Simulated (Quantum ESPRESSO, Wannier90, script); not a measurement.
# CrTe2: a test of exchange couplings that could not be completed, part 2 of 2

Aim: exchange couplings of CrTe2 from a Wannier model, and a test of them on the energies of other orders.

Quantum ESPRESSO, Wannier90 and TB2J; PBE with U = 3.5 eV on Cr, plane waves, collinear spins.

So far. Step 2 (Collinear state): The run ends ferromagnetic, in the typed pattern.

### Step 8. Order ferro +

Level of this step: PBE+U plane-wave DFT, collinear spins, PseudoDojo norm-conserving scalar-relativistic potentials (Quantum ESPRESSO).

File order.in:

```
&control
  calculation = 'scf', prefix = 'w', outdir = './tmp', pseudo_dir = './pseudo'
/
&system
  ibrav = 0, nat = 3, ntyp = 2
  ecutwfc = 71
  occupations = 'smearing', smearing = 'fd', degauss = 0.003675
  nspin = 2
  starting_magnetization(1) = 0.321
/
&electrons
  conv_thr = 1e-07, mixing_beta = 0.25, mixing_mode = 'local-TF', electron_maxstep = 100
/
CELL_PARAMETERS angstrom
 3.86325959 0.00000000 0.00000000
 -1.93162980 3.34568095 0.00000000
 0.00000000 0.00000000 6.19955321
ATOMIC_SPECIES
 Cr 1.0 Cr.upf
 Te 1.0 Te.upf
ATOMIC_POSITIONS crystal
 Cr 0.00000000 0.00000000 0.50000000
 Te 0.33333333 0.66666667 0.25212453
 Te 0.66666667 0.33333333 0.74787547
K_POINTS automatic
 9 9 5 0 0 0
HUBBARD ortho-atomic
 U Cr-3d 3.5
```

The run is started by

```sh
$ OMP_NUM_THREADS=1 mpirun -n 4 pw.x -nk 4 -in order.in > order.out
```

What it wrote:

```text
[excerpt: banner, timings and solver notes left out]
[banner, memory and clock lines left out]
     bravais-lattice index     =            0
     lattice parameter (alat)  =       7.3005  a.u.
     unit-cell volume          =     540.7486 (a.u.)^3
     number of atoms/cell      =            3
     number of atomic types    =            2
     number of electrons       =        46.00
[...]
ewald contribution        =    -336.32326213 Ry
     Hubbard energy            =       0.12569887 Ry
     total magnetization       =     2.83 Bohr mag/cell
     absolute magnetization    =     4.59 Bohr mag/cell
     convergence has been achieved in  11 iterations
     XML data file, charge density, pseudopotentials, collected wavefunctions
                                        0.00s GPU  (    1137 calls)
     Hubbard U routines
     Hubbard U routines
[key lines of the parts left out:]
!    total energy              =    -597.33108180 Ry
the Fermi energy is     9.8549 ev
```

Wall time 62 s (4 MPI ranks of Arm Neoverse V1, shared host).

The run ends ferromagnetic, with a largest moment of 3.40 μB and 0.005 eV an atom from the first run.

### Step 9. Order antiferro q=(0,0,1/2) +−

File order.in:

```
&control
  calculation = 'scf', prefix = 'w', outdir = './tmp', pseudo_dir = './pseudo'
/
&system
  ibrav = 0, nat = 6, ntyp = 3
  ecutwfc = 71
  occupations = 'smearing', smearing = 'fd', degauss = 0.003675
  nspin = 2
  starting_magnetization(1) = 0.321
  starting_magnetization(2) = -0.321
/
&electrons
  conv_thr = 1e-07, mixing_beta = 0.25, mixing_mode = 'local-TF', electron_maxstep = 100
/
CELL_PARAMETERS angstrom
 3.86325959 0.00000000 0.00000000
 -1.93162980 3.34568095 0.00000000
 0.00000000 0.00000000 12.39910642
ATOMIC_SPECIES
 Cr1 1.0 Cr.upf
 Cr2 1.0 Cr.upf
 Te 1.0 Te.upf
ATOMIC_POSITIONS crystal
 Cr1 0.00000000 0.00000000 0.25000000
 Cr2 0.00000000 0.00000000 0.75000000
 Te 0.33333333 0.66666667 0.12606227
 Te 0.33333333 0.66666667 0.62606226
 Te 0.66666667 0.33333333 0.37393773
 Te 0.66666667 0.33333333 0.87393774
K_POINTS automatic
 9 9 3 0 0 0
HUBBARD ortho-atomic
 U Cr1-3d 3.5
 U Cr2-3d 3.5
```

What it wrote:

```text
[excerpt: banner, timings and solver notes left out]
[banner, memory and clock lines left out]
     bravais-lattice index     =            0
     lattice parameter (alat)  =       7.3005  a.u.
     unit-cell volume          =    1081.4972 (a.u.)^3
     number of atoms/cell      =            6
     number of atomic types    =            3
     number of electrons       =        92.00
[...]
ewald contribution        =    -672.64652426 Ry
     Hubbard energy            =       0.24423089 Ry
     total magnetization       =     0.00 Bohr mag/cell
     absolute magnetization    =     9.33 Bohr mag/cell
     convergence has been achieved in  11 iterations
     XML data file, charge density, pseudopotentials, collected wavefunctions
                                        0.00s GPU  (     858 calls)
     Hubbard U routines
     Hubbard U routines
[key lines of the parts left out:]
!    total energy              =   -1194.66748740 Ry
the Fermi energy is     9.8502 ev
```

Elapsed: 3.2 min, on 4 MPI ranks.

The run ends antiferromagnetic, with a largest moment of 3.45 μB and -0.007 eV an atom from the first run.

### Step 10. Order antiferro q=(0,1/2,1/2) +−

This run holds the same structure in another cell (b 3.863 → 7.727 Å, c 12.399 → 7.305 Å, α 90.0 → 58.1°, β 90.0 → 105.3°).

File order.in:

```
&control
  calculation = 'scf', prefix = 'w', outdir = './tmp', pseudo_dir = './pseudo'
/
&system
  ibrav = 0, nat = 6, ntyp = 3
  ecutwfc = 71
  occupations = 'smearing', smearing = 'fd', degauss = 0.003675
  nspin = 2
  starting_magnetization(1) = 0.321
  starting_magnetization(2) = -0.321
/
&electrons
  conv_thr = 1e-07, mixing_beta = 0.25, mixing_mode = 'local-TF', electron_maxstep = 100
/
CELL_PARAMETERS angstrom
 3.86325959 0.00000000 0.00000000
 -3.86325959 6.69136189 0.00000000
 -1.93162980 3.34568095 6.19955321
ATOMIC_SPECIES
 Cr1 1.0 Cr.upf
 Cr2 1.0 Cr.upf
 Te 1.0 Te.upf
ATOMIC_POSITIONS crystal
 Cr1 0.00000000 0.75000000 0.50000000
 Cr2 0.00000000 0.25000000 0.50000000
 Te 0.33333333 0.20727107 0.25212453
 Te 0.33333333 0.70727107 0.25212453
 Te 0.66666667 0.79272893 0.74787547
 Te 0.66666667 0.29272893 0.74787547
K_POINTS automatic
 10 5 10 0 0 0
HUBBARD ortho-atomic
 U Cr1-3d 3.5
 U Cr2-3d 3.5
```

What it wrote:

```text
[excerpt: banner, timings and solver notes left out]
[banner, memory and clock lines left out]
     bravais-lattice index     =            0
     lattice parameter (alat)  =       7.3005  a.u.
     unit-cell volume          =    1081.4972 (a.u.)^3
     number of atoms/cell      =            6
     number of atomic types    =            3
     number of electrons       =        92.00
[...]
ewald contribution        =    -672.64652454 Ry
     Hubbard energy            =       0.25354169 Ry
     total magnetization       =    -0.00 Bohr mag/cell
     absolute magnetization    =     8.30 Bohr mag/cell
     convergence has been achieved in  12 iterations
     XML data file, charge density, pseudopotentials, collected wavefunctions
                                        0.00s GPU  (    3999 calls)
     Hubbard U routines
     Hubbard U routines
[key lines of the parts left out:]
!    total energy              =   -1194.64850825 Ry
the Fermi energy is     9.8861 ev
```

Run time: 17 min. Hardware: 4 MPI ranks; 70 min of CPU time.

The run ends antiferromagnetic, with a largest moment of 3.36 μB and 0.036 eV an atom from the first run.

### Step 11. Summary of results

| Quantity | Value |
| --- | --- |
| test of the couplings | not completed |

In words: The Wannier model misses the run's bands near the Fermi energy by more than the limits of 50 meV r.m.s. or 400 meV, so its couplings aren't tested.

[Logs and program files are shortened in this print: banners, set-up blocks, solver, clock and traceback lines can be left out without a mark of their own.]

[Logs are printed without paths, hosts, clocks, repeated set-up lines and the standing remarks that a program may print on its own settings, such as how far it seeks lower states.]

[Hosts, paths, dates, database ids (printed as entryN), source tags and the programs' standing remarks are cut or masked in the printed files.]

[Where a cell is said to come from a database of computed structures, the database is the Materials Project.]

[Lattice constants of own cells that a recipe calls measured were typed without a cited source.]

[This study's Quantum ESPRESSO runs used version 7.5.]
